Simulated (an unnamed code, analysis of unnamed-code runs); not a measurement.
# K2Se(111): segregation of V_Se

How does the energy of V_Se change with depth under the (111) face of K2Se? Model: a cell of 36 host atoms with 1 Se taken out, a symmetric slab with vacuum.

Main program and level: unnamed code; plane-wave PAW DFT, PBE; a slab with vacuum, neutral defects.

This is a report of a sequence of runs, with most program output left out.

## Step 1: Set-up

The cell holds 35 atoms: 24 K and 11 Se. Cell: a = 10.850 Å, b = 10.850 Å, c = 24.000 Å, α = 90.0°, β = 90.0°, γ = 120.0°. It derives from K2Se (space group Fm-3m), repeated 2×2×1. Vacuum lies along c. Nearest the centre at fractional (0.501, 0.501, 0.688): K33 at 3.31 Å, K6 at 3.31 Å, K24 at 3.31 Å, K29 at 3.34 Å, K2 at 3.34 Å, K11 at 3.34 Å, K32 at 3.39 Å, Se25 at 5.42 Å.

Structure file:

```xyz
35
Lattice="10.8497 0.0000 0.0000 -5.4249 9.3961 0.0000 0.0000 0.0000 24.0000" Properties=species:S:1:pos:R:3
K     0.0040    3.1418   10.8524
K     2.7186    1.5774   15.3576
K     0.0055    0.0081    6.3839
K     2.7180    1.5798    8.6339
K     0.0045    0.0110   13.1411
K     0.0063    3.1476   17.6048
Se    0.0050    0.0129   16.5268
Se    0.0049    3.1421    7.4651
Se    2.7177    1.5769   11.9954
K    -2.7078    7.8410   10.8503
K     0.0042    6.2795   15.3542
K    -2.7045    4.7099    6.3817
K     0.0056    6.2729    8.6349
K    -2.7071    4.7106   13.1391
K    -2.7090    7.8433   17.6111
Se   -2.7075    4.7130   16.5233
Se   -2.7077    7.8401    7.4673
Se    0.0043    6.2769   11.9951
K     5.4319    3.1446   10.8513
K     8.1438    1.5788   15.3607
K     5.4281    0.0089    6.3852
K     8.1407    1.5762    8.6321
K     5.4323    0.0129   13.1413
K     5.4290    3.1474   17.6048
Se    5.4308    0.0134   16.5263
Se    5.4310    3.1435    7.4670
Se    8.1423    1.5787   11.9966
K     2.7161    7.8438   10.8507
K     5.4292    6.2768   15.3536
K     2.7195    4.7086    6.3829
K     5.4302    6.2747    8.6348
K     2.7174    4.7085   13.1361
K     2.7172    7.8399   17.6085
Se    2.7165    7.8399    7.4674
Se    5.4282    6.2771   11.9950
```

The cell's shortest repeat is 10.8 Å.

## Step 2: The clean slab

The slab is cut stoichiometric, symmetric and without a dipole, at the in-plane lattice of the database's bulk structure, and all its atoms relax. Miller indices refer to pymatgen's conventional standard cell, whose axes can be ordered otherwise than in the space-group symbol.

slab/input.yaml reads:

```yaml
crystal:
  lattice:
    - [5.424861, 0.0, 0.0]
    - [-2.71243, 4.698067, 0.0]
    - [0.0, 0.0, 24.0]
  atoms:
    - { symbol: K, position: [0.3333333, 0.6666667, 0.4538606] }
    - { symbol: K, position: [0.6666667, 0.3333333, 0.6384181] }
    - { symbol: K, position: [0.0, 0.0, 0.2693031] }
    - { symbol: K, position: [0.6666667, 0.3333333, 0.3615819] }
    - { symbol: K, position: [0.0, 0.0, 0.5461394] }
    - { symbol: K, position: [0.3333333, 0.6666667, 0.7306969] }
    - { symbol: Se, position: [0.0, 0.0, 0.6845575] }
    - { symbol: Se, position: [0.3333333, 0.6666667, 0.3154425] }
    - { symbol: Se, position: [0.6666667, 0.3333333, 0.5] }
basis:
  ecutwfc: 420
  xc_grid: 2
hamiltonian:
  xc: pbe
kpoints:
  mp_grid: { grid: [4, 4, 1] }
scf:
  occupations: { method: fermi_dirac, width: 0.01 }
  max_iter: 100
relax:
  f_tol: 0.01
  max_steps: 100
  random_displacement: { amplitude: 0.03, seed: 3437 }
output:
  forces: true
  eigenvalues: true
```

Command:

```console
dft run input.yaml --threads 4 --pin off --max-ram 18841MiB --backend cpu --events-out ev --progress --plain --runs-dir out
```

Run time: 38 s. Hardware: 4 threads of Arm Neoverse V1, shared host; peak memory 1.2 GiB; 2.5 min of CPU time.

Relaxation path:

```tsv
step	energy less that of the first step (eV)	largest force component (eV/Å)
1	0.0000	0.1789
2	-0.0123	0.0355
3	-0.0143	0.0147
4	-0.0145	0.0012
```

The atoms that moved most (Å, from the sites as typed, ahead of the random displacement, the mean shift of all atoms taken out):

```tsv
atom	dx	dy	dz	length
Se7	0.001	0.000	0.101	0.101
Se8	-0.001	0.000	-0.101	0.101
K3	-0.001	0.000	-0.078	0.078
K6	0.001	0.000	0.077	0.077
K2	0.001	0.000	0.040	0.041
K4	-0.001	0.000	-0.040	0.040
K5	0.000	0.000	0.037	0.037
K1	0.000	0.000	-0.037	0.037
```

With the common shift taken out, atoms move by up to 0.10 Å from the bulk-cut sites, and by up to 0.10 Å along the normal.

On a dense mesh the slab's energy differs by under 1 meV an atom, so the sampling is kept; the layers are compared at one sampling, where most of this error should cancel, which was not tested.

## Step 3: Does the supercell reconstruct?

The clean supercell is relaxed from displaced atoms, since a reconstruction that only the larger cell allows would otherwise be counted to the defect.

pristine.relax/input.yaml reads:

```yaml
crystal:
  lattice:
    - [10.849722, 0.0, 0.0]
    - [-5.42486, 9.396134, 0.0]
    - [0.0, 0.0, 24.0]
  atoms:
    - { symbol: K, position: [0.16775663, 0.33460114, 0.45212406] }
    - { symbol: K, position: [0.33452481, 0.16792848, 0.63991285] }
    - { symbol: K, position: [0.00098445, 0.00126981, 0.26587969] }
    - { symbol: K, position: [0.33433949, 0.16793364, 0.35970357] }
[... 26 atom lines left out ...]
    - { symbol: K, position: [0.83433949, 0.66793364, 0.35970357] }
    - { symbol: K, position: [0.5011287, 0.50126709, 0.54749287] }
    - { symbol: K, position: [0.66787856, 0.83459516, 0.73373159] }
    - { symbol: Se, position: [0.50120424, 0.50126047, 0.68857777] }
    - { symbol: Se, position: [0.66765956, 0.8346014, 0.31103853] }
    - { symbol: Se, position: [0.83444239, 0.66793399, 0.49980674] }
basis:
  ecutwfc: 420
  xc_grid: 2
hamiltonian:
  xc: pbe
kpoints:
  mp_grid: { grid: [2, 2, 1] }
scf:
  occupations: { method: fermi_dirac, width: 0.01 }
  max_iter: 100
output:
  forces: true
relax:
  f_tol: 0.015
  max_steps: 80
  random_displacement: { amplitude: 0.05, seed: 3446 }
```

It took 2.1 min on 4 threads; peak memory 9.2 GiB.

Atoms end at most 0.01 Å from the small cell's positions, so the small cell's structure is at least a local minimum.

## Step 4: The defect, layer by layer

Each layer's defect is relaxed from random displacements, at more than one total moment, because the electrons or holes left behind may pair or not. Layer 1 is shown in full.

layer1_M0.relax/input.yaml reads:

```yaml
crystal:
  lattice:
    - [10.849722, 0.0, 0.0]
    - [-5.42486, 9.396134, 0.0]
    - [0.0, 0.0, 24.0]
  atoms:
    - { symbol: K, position: [0.1675507, 0.3343689, 0.45218207] }
    - { symbol: K, position: [0.3345063, 0.16787665, 0.63989916] }
    - { symbol: K, position: [0.00093591, 0.00086083, 0.26599717] }
    - { symbol: K, position: [0.33458177, 0.16813477, 0.35974462] }
    - { symbol: K, position: [0.00100242, 0.00117007, 0.54754461] }
    - { symbol: K, position: [0.1680726, 0.33498954, 0.73353194] }
    - { symbol: Se, position: [0.00114614, 0.00137483, 0.68861688] }
    - { symbol: Se, position: [0.16765529, 0.33440317, 0.31104574] }
[... 23 atom lines left out ...]
    - { symbol: K, position: [0.50101206, 0.50110532, 0.54733854] }
    - { symbol: K, position: [0.66763207, 0.83437778, 0.73368571] }
    - { symbol: Se, position: [0.66756047, 0.83437706, 0.3111436] }
    - { symbol: Se, position: [0.83433398, 0.6680546, 0.49979128] }
basis:
  ecutwfc: 420
  xc_grid: 2
hamiltonian:
  xc: pbe
kpoints:
  mp_grid: { grid: [2, 2, 1] }
scf:
  occupations: { method: fermi_dirac, width: 0.01 }
  max_iter: 80
output:
  forces: true
relax:
  f_tol: 0.03
  max_steps: 90
  random_displacement: { amplitude: 0.05, seed: 3438 }
```

The job ended after 2.7 min (4 threads; peak memory 8.9 GiB).

The steps of the relaxation:

```tsv
step	energy less that of the first step (eV)	largest force component (eV/Å)
1	0.0000	0.2385
2	-0.1379	0.1190
3	-0.1927	0.0421
4	-0.1951	0.0078
```

The atoms that moved most (Å, from the sites as typed, ahead of the random displacement, the mean shift of all atoms taken out):

```tsv
atom	dx	dy	dz	length
K24	0.127	-0.076	0.198	0.247
K6	-0.126	-0.076	0.195	0.244
K33	0.001	0.146	0.192	0.241
K32	0.000	0.000	-0.158	0.158
K15	0.002	-0.001	0.135	0.135
K2	0.000	-0.092	0.000	0.092
K29	0.080	0.044	0.003	0.091
K11	-0.078	0.043	0.004	0.089
```

The relaxed structure:

```xyz
35
Lattice="10.8497 0.0000 0.0000 -5.4249 9.3961 0.0000 0.0000 0.0000 24.0000" Properties=species:S:1:pos:R:3
K    -0.0099    3.1316   10.8144
K     2.7201    1.4840   15.3515
K     0.0081    0.0092    6.3435
K     2.7187    1.5760    8.6032
K    -0.0087    0.0178   13.1172
K    -0.1190    3.0696   17.7934
Se    0.0007    0.0132   16.5225
Se    0.0071    3.1431    7.4421
Se    2.7188    1.5743   11.9842
K    -2.7058    7.8394   10.8278
K    -0.0725    6.3206   15.3520
K    -2.7064    4.7114    6.3433
K     0.0062    6.2740    8.6050
K    -2.7062    4.6903   13.1170
K    -2.7054    7.8409   17.7401
Se   -2.7054    4.7009   16.5245
Se   -2.7066    7.8400    7.4493
Se    0.0061    6.2743   11.9857
K     5.4471    3.1327   10.8122
K     8.1442    1.5765   15.3106
K     5.4274    0.0086    6.3423
K     8.1425    1.5767    8.5864
K     5.4473    0.0190   13.1172
K     5.5577    3.0697   17.7965
Se    5.4388    0.0141   16.5251
Se    5.4290    3.1432    7.4396
Se    8.1431    1.5765   11.9559
K     2.7189    7.8589   10.8139
K     5.5107    6.3186   15.3511
K     2.7174    4.7090    6.3401
K     5.4302    6.2743    8.6025
K     2.7191    4.7070   12.9724
K     2.7199    7.9841   17.7945
Se    2.7176    7.8394    7.4413
Se    5.4318    6.2741   11.9832
```

Neighbours of the ideal centre at the end:

```tsv
atom	distance (Å)
K11	3.426
K29	3.429
K2	3.433
K33	3.511
K6	3.515
K24	3.520
K32	3.549
Se25	5.421
Se16	5.423
Se7	5.423
```

All relaxations:

```tsv
layer	depth (Å)	moment (μB)	outcome	structures computed	largest displacement from the input (Å)	time
1	1.09	0	converged	4	0.25	2.7 min
1	1.09	2	converged	6	0.77	12 min
2	5.62	0	converged	3	0.16	2 min
2	5.62	2	converged	3	0.24	6.1 min
```

The relaxation ends 5.6 meV an atom lower than the displaced start, with a largest force component of 0.0078 eV/Å.

## Step 5: Energies and states

Single points on the relaxed structures give the energies, all at one sampling, and show where the defect's states lie.

layer1_M0.point.pbe/input.yaml reads:

```yaml
crystal:
  lattice:
    - [10.849722, 0.0, 0.0]
    - [-5.42486, 9.396134, 0.0]
    - [0.0, 0.0, 24.0]
  atoms:
    - { symbol: K, position: [0.16572544, 0.33328401, 0.4505994] }
    - { symbol: K, position: [0.32967886, 0.15793812, 0.6396474] }
[... 3 atom lines left out ...]
    - { symbol: K, position: [0.15237465, 0.32668355, 0.74139131] }
[... 4 atom lines left out ...]
    - { symbol: K, position: [0.32965826, 0.67268248, 0.63966652] }
[... 12 atom lines left out ...]
    - { symbol: K, position: [0.67559418, 0.32670057, 0.74152261] }
[... 4 atom lines left out ...]
    - { symbol: K, position: [0.84414791, 0.67246531, 0.63962746] }
[... 3 atom lines left out ...]
    - { symbol: K, position: [0.67554846, 0.84972097, 0.74143615] }
[... 1 atom line left out ...]
    - { symbol: Se, position: [0.8345031, 0.66773265, 0.49930021] }
basis:
  ecutwfc: 420
  xc_grid: 2
hamiltonian:
  xc: pbe
kpoints:
  mp_grid: { grid: [2, 2, 1] }
scf:
  occupations: { method: fermi_dirac, width: 0.01 }
  max_iter: 80
output:
  forces: true
  eigenvalues: true
  eigenstates: { localisation: true }
  populations: true
  write_density: true
  write_potential: true
  volumetric_format: npy
checkpoint:
  write: "../layer1_M0.point.pbe.run"
  compress: false
  write_wavefunctions: false
  write_every: 100000
```

Elapsed: 89 s, on 4 threads; peak memory 9.1 GiB; 5.8 min of CPU time.

States next to the filling edge at the first k-point, on the run's own zero (eigenstates.tsv). The participation number counts the atoms that a state is spread over, of 35; bands count from 0.

```tsv
spin	band	energy (eV)	occupation	participation	largest share on	share
both	190	-0.078	2.00	4.4	Se26	0.29
both	191	-0.077	2.00	4.4	Se17	0.31
both	192	-0.077	2.00	4.5	Se26	0.31
both	193	-0.072	2.00	5.9	Se8	0.31
both	194	-0.071	2.00	5.9	Se26	0.33
both	195	1.342	2.00	9.9	K6	0.15
both	196	2.092	0.00	13.2	K3	0.13
both	197	2.455	0.00	10.5	K24	0.15
both	198	2.877	0.00	22.9	K6	0.08
both	199	3.197	0.00	19.5	K24	0.11
both	200	3.198	0.00	19.5	K11	0.09
```

Under PBE, periodic cell with vacuum at the first k-point of a 2×2×1 Γ-centred mesh, the highest filled state is spread over 10 of 35 atoms, and the lowest empty one, 0.75 eV above it, is spread over 13 of 35 atoms.

Valence electrons by atom (Löwdin), nearest atoms first, with the excess over far atoms of the same element, which can also hold differences between inequivalent host sites (the log counts sites from 0):

```tsv
atom	distance from the centre (Å)	electrons	excess
K11	3.43	8.409	0.105
K29	3.43	8.409	0.105
K2	3.43	8.409	0.105
K33	3.51	8.513	0.209
K6	3.52	8.513	0.209
K24	3.52	8.513	0.209
K32	3.55	8.406	0.101
Se25	5.42	17.270	0.017
```

Electrostatic potential energy in the ca plane at fractional y = 0.501, through the centre, with atoms of K and Se within 0.45 Å of it. With pseudopotentials it is smooth inside the atoms' cores, unlike the true potential.

Ten even steps from '0' (-17 eV) to '9' (5 eV), each cell a mean:
```
89999999988500002789821430699999999999999999
99999999998742125899972115899999999999999999
99999999999887778899998889999999999999999999
99999999999999888899999999999999999999999999
99988889999999999988889999888899999999999999
99888888999999999988888888888889999999999999
99888888999999999988888888888899999999999999
99998899999999999988889999999999999999999999
99999999999988888889999999999999999999999999
99999999998764467889999999999999999999999999
89999999987500015789999999999999999999999999
89999999887200003789999999999999999999999999
89999999987300004789999999999999999999999999
99999999988631136889999999999999999999999999
99999999999877778889999999999999999999999999
99999999999999888888999999999999999999999999
99988889999999999988888998888999999999999999
99888888999999999988888888888889999999999999
99888888999999999988888998888889999999999999
99998899999999999999999999999999999999999999
99999999999988888899999999999999999999999999
99999999998875457899986457999999999999999999
89999999988620003799840112799999999999999999
89999999988500001689713541499999999999999999
```
Columns run along c (16.0 Å, from fractional 0.33 to 1.00 of the cell; values clipped at the 3rd and 97th percentile), rows up along a (10.8 Å). Atoms in or near the plane, at fractional coordinates: K at (0.55, 0.00), Se at (0.69, 0.00), K at (0.54, 0.50).

Valence density in the ca plane at fractional y = 0.501, through the centre, with atoms of K and Se within 0.45 Å of it. It is the smooth field of the valence electrons, not physical close to the nuclei.

Ten steps, logarithmic in the rise over the least value, from '0' (0 e/Å³) to '9' (28 e/Å³), each cell a mean:
```
00000000000135553100126874200000000000000000
00000000000013321000112332100000000000000000
00000000000000000000001111000000000000000000
00000000000000000000000000000000000000000000
00000000000000000000000000000000000000000000
00000000000000000000000000000000000000000000
00000000000000000000000000000000000000000000
00000000000000000000000000000000000000000000
00000000000000000000000000000000000000000000
00000000000011110000000000000000000000000000
00000000000134431000000000000000000000000000
00000000000255542000000000000000000000000000
00000000000245542000000000000000000000000000
00000000000123320000000000000000000000000000
00000000000000000000000000000000000000000000
00000000000000000000000000000000000000000000
00000000000000000000000000000000000000000000
00000000000000000000000000000000000000000000
00000000000000000000000000000000000000000000
00000000000000000000000000000000000000000000
00000000000000000000000000000000000000000000
00000000000011210000012221100000000000000000
00000000000134442000124653100000000000000000
00000000000145553100137985210000000000000000
```
Columns run along c (16.0 Å, from fractional 0.33 to 1.00 of the cell), rows up along a (10.8 Å). Atoms in or near the plane, at fractional coordinates: K at (0.55, 0.00), Se at (0.69, 0.00), K at (0.54, 0.50).

Against the clean slab and Se (trigonal (grey) selenium):

```tsv
layer	depth (Å)	total moment (μB)	formation energy (eV)	against the deepest layer (eV)
1	1.09	0	3.63	-0.25
1	1.09	2	4.01	0.13
2	5.62	0	3.88	0.00
2	5.62	2	4.37	0.49
```

## Step 6: Summary of results

* highest less deepest of the layers obtained (PBE): -0.25 eV
* layer of the lowest energy (PBE): 1

Under PBE V_Se is 0.25 eV lower in layer 1 than in layer 2, 5.6 Å down, so it segregates to the surface. At 600 K the Boltzmann factor between the best layer and the deepest is about 116 a site, entropy of vibration left out. The clean slab's gap at this sampling is 1.98 eV. Limits: neutral states alone; one site a layer, which need not be the same crystallographic site in every layer, at most four layers; one defect on one side of the slab, 10.8 Å from its images and with no dipole correction; the deepest layer of so thin a slab is not yet bulk, and the thickness was not varied; the in-plane lattice is the database's, not relaxed here; no adsorbates, no temperature.

[Logs are printed without paths, hosts, clocks, repeated set-up lines and the standing remarks that a program may print on its own settings, such as how far it seeks lower states.]

[Hosts, paths, dates, database ids (printed as entryN), source tags and the programs' standing remarks are cut or masked in the printed files.]

[Maps of the electrostatic potential energy from the unnamed code leave out the sawtooth potential of an applied field or a dipole correction, so their vacuum need not be flat.]
